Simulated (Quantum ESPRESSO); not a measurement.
## EuAl4: which magnetic order is lowest

Does EuAl4 prefer parallel or opposed moments, or none?

Main program and level: Quantum ESPRESSO 7.5; PBE with U = 6 eV on Eu f (atomic projectors); plane waves with SSSP 1.3 efficiency PBE potentials, no spin-orbit coupling.

### Step 1. Starting point

Symmetry: I4/mmm, No. 139, tetragonal system. Conventional cell: a = 4.336 Å, b = 4.336 Å, c = 11.192 Å, α = 90.00°, β = 90.00°, γ = 90.00°. Nearest to Eu lie 16 Al at 3.32 to 3.54 Å. Nearest to Al lie 8 Al at 2.65 to 3.07 Å and 4 Eu at 3.54 Å. Al has 5 Al at 2.56 to 2.65 Å and 4 Eu at 3.32 Å nearest. Farther neighbours are not listed.

The cell comes from Materials Project 2023-11-01, a database of computed structures, and need not be the stable phase.

### Step 2. Run 1 (ferro +)

The signs are those of the starting moments on the seeded atoms, the atoms that are given a moment.

pw.in

```
&CONTROL
  calculation = 'scf'
  prefix = 'pwscf'
  outdir = './tmp'
  pseudo_dir = './pseudo'
  disk_io = 'nowf'
/
&SYSTEM
  ibrav = 0
  celldm(1) = 8
  nat = 5
  ntyp = 2
  ecutwfc = 50
  ecutrho = 400
  nbnd = 26
  occupations = 'smearing'
  smearing = 'fd'
  degauss = 0.00367493
  nspin = 2
  starting_magnetization(1) = 0.4118
  starting_magnetization(2) = 0
/
&ELECTRONS
  conv_thr = 1d-08
  electron_maxstep = 150
  mixing_beta = 0.3
/
ATOMIC_SPECIES
Eu    151.9640 Eu.paw.z_17.atompaw.wentzcovitch.v1.2.upf
Al     26.9815 Al.pbe-n-kjpaw_psl.1.0.0.UPF
CELL_PARAMETERS alat
  -0.5121006737754    0.5121006737754    1.3218541550691
   0.5121006737754   -0.5121006737754    1.3218541550691
   0.5121006737754    0.5121006737754   -1.3218541550691
ATOMIC_POSITIONS crystal
Eu      0.0000000000    0.0000000000    0.0000000000
Al      0.7500000000    0.2500000000    0.5000000000
Al      0.2500000000    0.7500000000    0.5000000000
Al      0.6142181400    0.6142181400    0.0000000000
Al      0.3857818600    0.3857818600    0.0000000000
K_POINTS automatic
10 10 10 0 0 0
HUBBARD {atomic}
U Eu-4f 6.0000
```

Launch:

```console
> OMP_NUM_THREADS=1 mpirun -n 8 pw.x -nk 8 -in pw.in > pw.out
```

Log:

```text
Program PWSCF v.7.5 starts

     file Eu.paw.z_17.atompaw.wentzcovitch.v1.2.upf: wavefunction(s)  6S 0P 5D 0D 4F 0F renormalized
     file Al.pbe-n-kjpaw_psl.1.0.0.UPF: wavefunction(s)  3S 3P renormalized
     Message from routine setup:
     using ibrav=0 with symmetry is DISCOURAGED, use correct ibrav instead

     K-points division:     npool     =       8
     Subspace diagonalization in iterative solution of the eigenvalue problem:

     G-vector sticks info
     --------------------
     sticks:   dense  smooth     PW     G-vecs:    dense   smooth      PW
     Sum        3903    1949    649                95887    33855    6579

     Using Slab Decomposition

     bravais-lattice index     =            0
     lattice parameter (alat)  =       8.0000  a.u.
     unit-cell volume          =     709.9442 (a.u.)^3
     number of atoms/cell      =            5
     number of atomic types    =            2
     number of electrons       =        29.00
     number of Kohn-Sham states=           26
     kinetic-energy cutoff     =      50.0000  Ry
     charge density cutoff     =     400.0000  Ry
     scf convergence threshold =      1.0E-08
     mixing beta               =       0.3000
     number of iterations used =            8  plain     mixing
     Exchange-correlation= SLA  PW   PBX  PBC
                           (   1   4   3   4   0   0   0)
     Hubbard projectors: atomic
     Hubbard parameters of DFT+U (Dudarev formulation) in eV:
     U(Eu-4f) =  6.0000

     Internal variables: lda_plus_u =T, lda_plus_u_kind = 0

     Internal variables: orbital_resolved =F, hub_pot_fix =F, apply_U = F

     celldm(1)=   8.000000  celldm(2)=   0.000000  celldm(3)=   0.000000
     celldm(4)=   0.000000  celldm(5)=   0.000000  celldm(6)=   0.000000

     crystal axes: (cart. coord. in units of alat)
               a(1) = (  -0.512101   0.512101   1.321854 )
               a(2) = (   0.512101  -0.512101   1.321854 )
               a(3) = (   0.512101   0.512101  -1.321854 )

     reciprocal axes: (cart. coord. in units 2 pi/alat)
               b(1) = (  0.000000  0.976371  0.378257 )
               b(2) = (  0.976371  0.000000  0.378257 )
               b(3) = (  0.976371  0.976371  0.000000 )

     PseudoPot. # 1 for Eu read from file:
     Eu.paw.z_17.atompaw.wentzcovitch.v1.2.upf
     Pseudo is Projector augmented-wave + core cor, Zval = 17.0
     Generated using ATOMPAW code
     Shape of augmentation charge: BESSEL
     Using radial grid of 1109 points,  8 beta functions with:
                l(1) =   0
                l(2) =   0
                l(3) =   1
                l(4) =   1
                l(5) =   2
                l(6) =   2
                l(7) =   3
                l(8) =   3
     Q(r) pseudized with 0 coefficients

     PseudoPot. # 2 for Al read from file:
     Al.pbe-n-kjpaw_psl.1.0.0.UPF
     Pseudo is Projector augmented-wave + core cor, Zval =  3.0
     Generated using "atomic" code by A. Dal Corso  v.5.1
     Shape of augmentation charge: PSQ
     Using radial grid of 1135 points,  6 beta functions with:
                l(1) =   0
                l(2) =   0
                l(3) =   1
                l(4) =   1
                l(5) =   2
                l(6) =   2
     Q(r) pseudized with 0 coefficients

     atomic species   valence    mass     pseudopotential
     Eu               17.00   151.96400     Eu( 1.00)
     Al                3.00    26.98150     Al( 1.00)

     Starting magnetic structure
     atomic species   magnetization
     Eu              0.412
     Al              0.000

     16 Sym. Ops., with inversion, found

   Cartesian axes

     site n.     atom                  positions (alat units)
         1        Eu     tau(   1) = (   0.0000000   0.0000000   0.0000000  )
         2        Al     tau(   2) = (   0.0000000   0.5121007   0.6609271  )
         3        Al     tau(   3) = (   0.5121007   0.0000000   0.6609271  )
         4        Al     tau(   4) = (   0.0000000  -0.0000000   1.6238136  )
         5        Al     tau(   5) = (   0.0000000   0.0000000   1.0198947  )

     number of k points=   102  Fermi-Dirac smearing, width (Ry)=  0.0037

     Number of k-points >= 100: set verbosity='high' to print them.

     Dense  grid:    95887 G-vectors     FFT dimensions: (  80,  80,  80)

     Smooth grid:    33855 G-vectors     FFT dimensions: (  60,  60,  60)

     Generating pointlists ...
     new r_m :   0.3237 (alat units)  2.5893 (a.u.) for type    1
     new r_m :   0.2491 (alat units)  1.9929 (a.u.) for type    2

     Initial potential from superposition of free atoms

     starting charge      28.9861, renormalised to      29.0000

     STARTING HUBBARD OCCUPATIONS:

     =================== HUBBARD OCCUPATIONS ===================
     ------------------------ ATOM    1 ------------------------
     Tr[ns(  1)] (up, down, total) =   6.00000  0.00000  6.00000
     Atomic magnetic moment for atom   1 =   6.00000
     [... lines left out ...]
     Number of occupied Hubbard levels =    6.0000

     Atomic wfc used for Hubbard projectors are NOT orthogonalized

     Starting wfcs are   48 randomized atomic wfcs
     Checking if some PAW data can be deallocated...

     Self-consistent Calculation

     iteration #  1     ecut=    50.00 Ry     beta= 0.30
     Davidson diagonalization with overlap
     ethr =  1.00E-02,  avg # of iterations =  3.6

     =================== HUBBARD OCCUPATIONS ===================
     ------------------------ ATOM    1 ------------------------
     Tr[ns(  1)] (up, down, total) =   6.99939  0.01546  7.01484
     Atomic magnetic moment for atom   1 =   6.98393
     [... lines left out ...]
     Number of occupied Hubbard levels =    7.0148

     total energy              =    -800.41656661 Ry
     estimated scf accuracy    <       0.56799800 Ry

     total magnetization       =     7.37 Bohr mag/cell
     absolute magnetization    =     7.66 Bohr mag/cell

     iteration #  2     ecut=    50.00 Ry     beta= 0.30
     Davidson diagonalization with overlap
     ethr =  1.96E-03,  avg # of iterations =  2.5

     total energy              =    -800.56777564 Ry
     estimated scf accuracy    <       0.11438617 Ry

     total magnetization       =     7.16 Bohr mag/cell
     absolute magnetization    =     7.40 Bohr mag/cell

     iteration #  3     ecut=    50.00 Ry     beta= 0.30
     Davidson diagonalization with overlap
     ethr =  3.94E-04,  avg # of iterations =  8.3

     total energy              =    -800.60722889 Ry
     estimated scf accuracy    <       0.04012190 Ry

     total magnetization       =     7.13 Bohr mag/cell
     absolute magnetization    =     7.37 Bohr mag/cell

     [... further iterations left out ...]

     iteration # 10     ecut=    50.00 Ry     beta= 0.30
     Davidson diagonalization with overlap
     ethr =  1.57E-08,  avg # of iterations =  2.4

     total energy              =    -800.62067632 Ry
     estimated scf accuracy    <       0.00000204 Ry

     total magnetization       =     7.05 Bohr mag/cell
     absolute magnetization    =     7.27 Bohr mag/cell

     iteration # 11     ecut=    50.00 Ry     beta= 0.30
     Davidson diagonalization with overlap
     ethr =  7.03E-09,  avg # of iterations =  1.8

     total energy              =    -800.62067689 Ry
     estimated scf accuracy    <       0.00000001 Ry

     total magnetization       =     7.05 Bohr mag/cell
     absolute magnetization    =     7.27 Bohr mag/cell

     iteration # 12     ecut=    50.00 Ry     beta= 0.30
     Davidson diagonalization with overlap
     ethr =  4.41E-11,  avg # of iterations =  5.3

     total energy              =    -800.62067698 Ry
     estimated scf accuracy    <       0.00000015 Ry

     total magnetization       =     7.05 Bohr mag/cell
     absolute magnetization    =     7.27 Bohr mag/cell

     iteration # 13     ecut=    50.00 Ry     beta= 0.30
     Davidson diagonalization with overlap
     ethr =  4.41E-11,  avg # of iterations =  3.4

     Magnetic moment per site  (integrated on atomic sphere of radius R)
     atom   1 (R=0.324)  charge= 15.2275  magn=  6.9155
     atom   2 (R=0.249)  charge=  1.2070  magn= -0.0181
     atom   3 (R=0.249)  charge=  1.2070  magn= -0.0181
     atom   4 (R=0.249)  charge=  1.2787  magn= -0.0121
     atom   5 (R=0.249)  charge=  1.2787  magn= -0.0121

     End of self-consistent calculation

     =================== HUBBARD OCCUPATIONS ===================
     ------------------------ ATOM    1 ------------------------
     Tr[ns(  1)] (up, down, total) =   6.90164  0.00967  6.91132
     Atomic magnetic moment for atom   1 =   6.89197
     [... lines left out ...]
     Number of occupied Hubbard levels =    6.9113

     Number of k-points >= 100: set verbosity='high' to print the bands.

     the Fermi energy is     8.5414 ev

!    total energy              =    -800.62067702 Ry
     total all-electron energy =     -2585.191803 Ry
     estimated scf accuracy    <          2.6E-10 Ry
     smearing contrib. (-TS)   =      -0.00097054 Ry
     internal energy E=F+TS    =    -800.61970648 Ry

     The total energy is F=E-TS. E is the sum of the following terms:
     one-electron contribution =    -111.49382176 Ry
     hartree contribution      =      73.72192379 Ry
     xc contribution           =     -31.70727502 Ry
     ewald contribution        =    -135.64980331 Ry
     Hubbard energy            =       0.02349809 Ry
     one-center paw contrib.   =    -595.51422827 Ry

     total magnetization       =     7.05 Bohr mag/cell
     absolute magnetization    =     7.27 Bohr mag/cell

     convergence has been achieved in  13 iterations

=------------------------------------------------------------------------------=
   JOB DONE.
=------------------------------------------------------------------------------=
```

Wall time 3 min (8 MPI ranks of Arm Neoverse V2, shared host); peak memory 2.5 GiB; 24 min of CPU time.

Spin moment in the atom's sphere by atom:

```tsv
atom	spin moment in the atom's sphere (μB)
Eu1	6.92
Al2	-0.02
Al3	-0.02
Al4	-0.01
Al5	-0.01
```

Read from the output:

| Quantity | Value |
| --- | --- |
| smearing term TS | 0.01320 eV |
| magnetization | 7.047 μB |
| absolute magnetization | 7.269 μB |
| final state | ferromagnetic |

(Part 1 of 2 ends here.)

[Logs and program files are shortened in this print: banners, set-up blocks, solver, clock and traceback lines can be left out without a mark of their own.]

[Logs are printed without paths, hosts, clocks, repeated set-up lines and the standing remarks that a program may print on its own settings, such as how far it seeks lower states.]

[Hosts, paths, dates, database ids (printed as entryN), source tags and the programs' standing remarks are cut or masked in the printed files.]

[Where a cell is said to come from a database of computed structures, the database is the Materials Project.]
